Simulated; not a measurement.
# Calculated records

```xyz
4
Lattice="1.980 1.143 6.622 -1.980 1.143 6.622 0.000 -2.287 6.622" Properties=species:S:1:pos:R:3 pbc="T T T" subject="NaYS2: unfolded bands" method="DFT, LDA, plane-wave PAW, default files, scalar-relativistic" program="unnamed code" settings_of_one_run="cutoff 420 eV, 8×8×8 k-mesh, Fermi-Dirac occupations, smearing width 0.02 eV, photon energies (21.2, 40.8, 60, 1486.7, 5950) eV, gaussian fwhm 0.2 eV, lorentzian fwhm at zero 0.2 eV, lorentzian slope 0.05 eV per eV, sample temperature 77 K, light unpolarised, analyser angle 90 deg from the beam (unpolarised) or the polarisation (linear), emission gaussian fwhm 0.3 eV, DOS k mesh 10×10×10, DOS method tetrahedron, spectral half width 0.1 eV, supercell matrix ([-1, 2, 0], [0, 2, -1], [-1, 2, -1]), paw" cost="2 runs, 49 s in all on 4 threads of AMD EPYC 7571, shared host (the runs of this entry)" notes="At 1486.7 eV the valence spectrum has its highest listed peaks within 13 eV at 1.5 eV (S 3p), 2.3 eV (S 3p) and 10.7 eV (S 3s), and the deeper Y 4p line at 21.3 eV is higher still (without the spin–orbit splitting that a measurement shows). Semilocal Kohn–Sham gaps are too small." least_gap_of_the_main_run_on_its_meshes_and_path="2.10 eV" valence_top_among_the_solved_points="0.00 eV, weight 0.95 at (0.00, 0.00, 0.00) of the small cell's zone" conduction_bottom_among_the_solved_points="2.10 eV, weight 0.73 at (0.50, 0.00, 0.50) of the small cell's zone" weight_of_the_stored_levels_near_the_edges_6_ev_each_way_at_most_held_by_levels_of_under_half_a_state="25 %, in 5.6 levels a point" strongest_listed_peak_within_13_ev_of_the_zero_at_1486p7_ev="10.7 eV binding, mostly S 3s" strongest_listed_peak_within_13_ev_of_the_zero_at_21p2_ev="1.5 eV binding, mostly S 3p" y_4d_centre_of_the_filled_part="-3.54 eV (1.9 states an atom)"
Y     0.000    0.000    9.933
S     0.000    0.000   15.047
S     0.000    0.000    4.820
Na    0.000    0.000    0.000
```

[Logs are printed without paths, hosts, clocks, repeated set-up lines and the standing remarks that a program may print on its own settings, such as how far it seeks lower states.]

[Hosts, paths, dates, database ids (printed as entryN), source tags and the programs' standing remarks are cut or masked in the printed files.]

[Maps of the electrostatic potential energy from the program leave out the sawtooth potential of an applied field or a dipole correction, so their vacuum need not be flat; work functions include it.]
